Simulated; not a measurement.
# MgB2C2 (Pnnm): H_i (7-fold void), q = −1, part 2 of 3

Wanted: the geometry of H_i (7-fold void) at charge −1 in MgB2C2 (Pnnm), and the states that it brings. We take a cell of 60 host atoms with 1 H put in.

Plane-wave PAW DFT, PBEsol; relaxation and single points of a defect supercell at fixed charge in a uniform background.

So far: Starting point; Relaxing the atoms, PBEsol.

**3. Levels and charges at this geometry**

Level of this step: plane-wave PAW DFT, PBEsol; single point of a charged defect supercell on the structure relaxed with PBEsol; PAW set soft_1.

This run also reports how far each state near the gap is spread.

Contents of qm1.point/input.yaml:

```yaml
crystal:
  checkpoint: "../qm1.relax_smeared.run"
  host: checkpoint
total_charge: -1
basis:
  ecutwfc: 420
  xc_grid: 2
hamiltonian:
  xc: pbesol
  pseudopotentials: { kind: paw, paw: { folder: soft_1 }, xc_functional: pbe }
kpoints:
  mp_grid: { grid: [1, 1, 1] }
scf:
  occupations: { method: fermi_dirac, width: 0.01 }
  max_iter: 100
output:
  forces: true
  eigenvalues: true
  charged_corrections:
    epsilon: [10.49, 6.47, 9.36]
    static_epsilon: [15.97, 10.3, 13.23]
    defect_position: [0.769781, 0.184633, 0.167734]
  eigenstates: { localisation: true }
  populations: true
  band_densities: [{ bands: [v1, v1] }, { bands: [c1, c1] }]
  write_density: true
  write_potential: true
  volumetric_format: npy
  elf: true
checkpoint:
  read: "../qm1.relax_smeared.run"
  write: "../qm1.point.run"
  compress: false
  write_wavefunctions: false
  write_every: 100000
```

Started as:

```console
$ dft run input.yaml --threads 4 --pin off --max-ram 7536MiB --backend cpu --events-out ev --progress --plain --runs-dir out
```

Numbers of over 12 decimals in the logs are rounded to 6 here.

What it wrote:

```text
[...]
crystal.checkpoint: the structure is that of <dir>, a `relax` run, at its step 18: its result, under pbesol at a charge of -1 e; 61 atoms read, 0 with a starting moment; crystal.structure_sha256 for this input is
[...]
Crystal: 61 atoms, lattice volume = 549.435 Å³
Basis set: ecut = 420 eV, 10723 PW (Γ), exchange–correlation on 120×120×120 points (8 copies of the dense FFT grid, shifted against one another)
Bands: 206, of which v1, the nominal top of the filled ones, is band 145 counted from 1 (144 counted from 0)
Symmetry: 1 space group operations
[...]
k-points: 1
[...]
SCF iter   1: F=—  HF=-32544.668343 eV  |F-HF|=—  |Δ(HF+E_count)|=         —  Δρ=8.05e-7  dr2=4.10e-9  ethr=4.47e-12  ⟨swp⟩=3.0  Hψ=489  notcnv=0
[...]
SCF iter   2: F=-32544.668343 eV  HF=-32544.668343 eV  |F-HF|=4.87e-10  |Δ(HF+E_count)|=  2.18e-10  Δρ=4.07e-7  dr2=9.95e-10  ethr=1.41e-12  ⟨swp⟩=7.0  Hψ=941  notcnv=0
SCF 1 converged in 2 iterations: F = -32544.668343 eV  dr2 = 9.95e-10
[...]
SCF converged after 2 iterations
Free energy (F): -32544.668343 eV
[...]
Internal energy: -32544.668343 eV  (E = F + TS)
E sigma→0 (E₀):  -32544.668343 eV
Fermi energy:    8.864022 eV
[...]
--- Forces (eV/Å), atoms counted from 1 ---
  atom   1  Mg    -0.00076393     0.00260605    -0.00063717
  atom   2  Mg     0.00018104     0.00162082     0.00023662
  [... 3 atoms left out ...]
  atom   6  B      0.00035355    -0.00111420    -0.00007149
  [... 5 atoms left out ...]
  atom  12  B      0.00229741    -0.00024191    -0.00031799
  atom  13  C     -0.00109633     0.00064230     0.00032491
  [... 1 atom left out ...]
  atom  15  C     -0.00100227    -0.00041812     0.00053663
  [... 2 atoms left out ...]
  atom  18  C     -0.00103715     0.00077165    -0.00011868
  [... 4 atoms left out ...]
  atom  23  Mg     0.00040115    -0.00382823    -0.00018345
  [... 6 atoms left out ...]
  atom  30  B      0.00395115    -0.00241403    -0.00010497
  [... 1 atom left out ...]
  atom  32  B      0.00220358     0.00122486     0.00024160
  [... 5 atoms left out ...]
  atom  38  C     -0.00012950     0.00218842     0.00004444
  [... 22 atoms left out ...]
  atom  61  H      0.00107137    -0.00105233    -0.00051486
  max |Σ_I F_I| component: 9.43e-6 eV/Å
[...]
F Makov-Payne    = n/a  (the rows are of the electrons' constant alone; dft place-levels tells what screens the charge)
[...]
--- Band table (eV) ---
[...]
--- Löwdin populations: 61 sites ---
  site symbol       q [e]
     0     Mg      8.3414
     1     Mg      8.3334
  [... 3 atoms left out ...]
     5      B      3.1691
  [... 5 atoms left out ...]
    11      B      3.1757
    12      C      4.6295
  [... 1 atom left out ...]
    14      C      4.6295
  [... 2 atoms left out ...]
    17      C      4.6303
  [... 4 atoms left out ...]
    22     Mg      8.3188
  [... 6 atoms left out ...]
    29      B      3.2671
  [... 1 atom left out ...]
    31      B      3.1751
  [... 5 atoms left out ...]
    37      C      4.6601
  [... 22 atoms left out ...]
    60      H      0.9984
  spilling = 0.005227 (of n_electrons = 290.000000)
--- Band densities, each state counted as filled ---
  window                                       electrons  max residual (eV)  cut levels
  bands: [v1, v1]                               2.000000             1.3e-9           0
  bands: [c1, c1]                               2.000000             6.0e-6           0
```

Run time: 2.8 s. Hardware: 4 threads of Arm Neoverse V1, shared host; peak memory 0.66 GiB.

States next to the filling edge at the first k-point, on the run's own zero (eigenstates.tsv). The participation number counts the atoms that a state is spread over, of 61; bands count from 0.

```
spin  band  energy (eV)  occupation  participation  largest share on  share
both   139        6.995        2.00           23.9               C16   0.07
both   140        7.054        2.00           47.3               C56   0.04
both   141        7.665        2.00           32.4               C15   0.04
both   142        7.765        2.00           32.2               C13   0.05
both   143        7.827        2.00           26.1               H61   0.12
both   144        8.220        2.00           43.8               C40   0.04
both   145        9.508        0.00           33.0                B8   0.04
both   146        9.832        0.00           31.8               B45   0.07
both   147       10.330        0.00           35.3               B31   0.10
both   148       10.637        0.00           31.6                B9   0.04
both   149       10.669        0.00           32.2               B29   0.08
```

Under PBEsol at the zone centre alone, the highest filled state is spread over 44 of 61 atoms, and the lowest empty one, 1.29 eV above it, is spread over 33 of 61 atoms.

Valence electrons by atom (Löwdin), nearest atoms first, with the excess over far atoms of the same element, which can also hold differences between inequivalent host sites (the log counts sites from 0):

```
atom  distance from the centre (Å)  electrons  excess
 H61                          1.45      0.998       -
 B32                          2.01      3.175  -0.004
 C15                          2.08      4.630  -0.001
 C13                          2.09      4.630  -0.001
 B12                          2.15      3.176  -0.003
  B6                          2.16      3.169  -0.010
 B30                          2.20      3.267   0.088
 C18                          2.29      4.630  -0.001
```

Smooth density of the highest filled band in the bc plane at fractional x = 0.770, through the centre, with atoms of B and C and H within 0.45 Å of it.

Ten steps, logarithmic in the rise over the least value, from '_' (0.000 Å⁻³) to '@' (0.052 Å⁻³), each cell a mean:
```
##==..____________..::++##**==::________::++%%@@
++--..________________..==++--::________..==**##
++--....______________::==++==::________..--++**
++--....________......--++++==::__________--****
++--....____________..::==++==::__________--++**
++--..________________..====--::________..--****
##--..______________..==****==::________::++##%%
%%==..____________..::**%%##==::________::++%%@@
##--..______________..--****==::________::==##%%
++--..________________::==++--..________..==++**
==--....________....::--++++==..________..--****
==::....________....::--++**==..________..==****
==::....____________..--==++==..________::==****
++::..__..____________..++++==..______..--++####
**::____......__..::::==%%%%++::______..--**@@@@
##::____......__..::--++%%%%++::______..--**@@@@
++::____....______....::++**==::______..--++##%%
==::....______________::==++==..________::==****
==::....________....::--++**==..________..==****
==--....________....::--++++==..________..--****
++--....____________..::==++--..________..--++**
**--..________________--++++==..________::==**%%
%%==..____________..::**%%##==::________::++%%@@
```
Columns run along b (8.5 Å), rows up along c (8.3 Å). Atoms in or near the plane, at fractional coordinates: B at (0.92, 0.16), C at (0.00, 0.00), C at (0.50, 0.00), B at (0.92, 0.50), C at (0.99, 0.33), C at (0.51, 0.33), B at (0.92, 0.83), C at (0.00, 0.66), C at (0.50, 0.66), H at (0.25, 0.33).

Smooth density of the lowest empty band in the bc plane at fractional x = 0.770, through the centre, with atoms of B and C and H within 0.45 Å of it.

Ten steps, logarithmic in the rise over the least value, from '_' (0.00 × 1e-2 Å⁻³) to '@' (4.60 × 1e-2 Å⁻³), each cell a mean:
```
++::::==****####**==..--==++++==--::::::::::..--
::__::==++++**++++--..__..::::::....__________..
____..::----------::__________________________..
________________________________________________
______..::::--::::..__________________________..
..__..--==++++++==--..____::::....____________..
==::::==**********==..::--++==--::::..::::::..--
**==..==**######**--::++++****++==------====::++
**++..--++**##**++::--++==++******++++++**++--++
**++::::==++**++--__--==::++######****######++==
##**--__--====--....==++--**%%%%%%####%%@@@@##**
%%**==....::::..__--++**==++%%%%%%####%%@@@@%%**
##**==..__....__..--++**====######****##%%%%**++
**++--..________..--==++==::++++++++++++**++::==
--::..____________..::====....::::::::::::::__::
::..________________..----..................__::
++==--..________..::==++==..==++========++==::==
##**==..____..__..--++**==--**##******######++++
##**==..__::::..__--++**==++%%%%%%####%%@@@@##**
##**--__::====--..::==++--**%%%%%%####%%@@@@##**
##++::..==++++++--__==++--++%%%%##****##%%%%++++
**++..--++******++::--++--++####**++++******--==
##==..==**######**--::++++****++============::++
```
Columns run along b (8.5 Å), rows up along c (8.3 Å). Atoms in or near the plane, at fractional coordinates: B at (0.92, 0.16), C at (0.00, 0.00), C at (0.50, 0.00), B at (0.92, 0.50), C at (0.99, 0.33), C at (0.51, 0.33), B at (0.92, 0.83), C at (0.00, 0.66), C at (0.50, 0.66), H at (0.25, 0.33).

ELF in the bc plane at fractional x = 0.770, through the centre, with atoms of B and C and H within 0.45 Å of it. It is the smooth field of the valence electrons, not physical close to the nuclei.

Values, 12 rows by 16 columns, each cell a mean:
```
0.74 0.59 0.24 0.05 0.08 0.30 0.61 0.63 0.62 0.79 0.50 0.09 0.05 0.36 0.75 0.80
0.56 0.27 0.06 0.02 0.03 0.05 0.17 0.47 0.65 0.64 0.43 0.11 0.10 0.35 0.43 0.52
0.67 0.35 0.09 0.03 0.04 0.09 0.26 0.57 0.75 0.73 0.47 0.11 0.09 0.37 0.58 0.70
0.68 0.63 0.29 0.06 0.09 0.36 0.68 0.56 0.45 0.74 0.48 0.08 0.04 0.34 0.71 0.71
0.73 0.58 0.24 0.05 0.08 0.30 0.61 0.62 0.63 0.79 0.48 0.08 0.05 0.36 0.76 0.81
0.56 0.26 0.05 0.02 0.03 0.05 0.16 0.46 0.65 0.61 0.40 0.10 0.10 0.34 0.41 0.53
0.63 0.26 0.07 0.22 0.29 0.14 0.18 0.51 0.75 0.75 0.50 0.13 0.10 0.40 0.59 0.70
0.69 0.47 0.29 0.87 0.94 0.61 0.52 0.60 0.42 0.70 0.55 0.13 0.06 0.38 0.72 0.70
0.73 0.44 0.24 0.78 0.87 0.53 0.46 0.63 0.59 0.78 0.56 0.13 0.07 0.41 0.77 0.80
0.54 0.21 0.05 0.11 0.15 0.08 0.13 0.42 0.64 0.64 0.45 0.13 0.11 0.36 0.44 0.53
0.66 0.33 0.08 0.02 0.03 0.08 0.25 0.56 0.76 0.71 0.43 0.10 0.09 0.36 0.56 0.71
0.67 0.62 0.28 0.06 0.09 0.36 0.68 0.55 0.46 0.74 0.47 0.08 0.04 0.34 0.72 0.71
```
Columns run along b (8.5 Å), rows up along c (8.3 Å). Atoms in or near the plane, at fractional coordinates: B at (0.92, 0.16), C at (0.00, 0.00), C at (0.50, 0.00), B at (0.92, 0.50), C at (0.99, 0.33), C at (0.51, 0.33), B at (0.92, 0.83), C at (0.00, 0.66), C at (0.50, 0.66), H at (0.25, 0.33).

[end of part 2 of 3]

[Logs are printed without paths, hosts, clocks, repeated set-up lines and the standing remarks that a program may print on its own settings, such as how far it seeks lower states.]

[Hosts, paths, dates, database ids (printed as entryN), source tags and the programs' standing remarks are cut or masked in the printed files.]

[A defect's name tells the site on which it was built; relaxed atoms can leave that site.]

[For some hosts the program warned that the k-mesh of the response run may be too coarse for force constants and the static dielectric constant; such warnings are not shown here.]
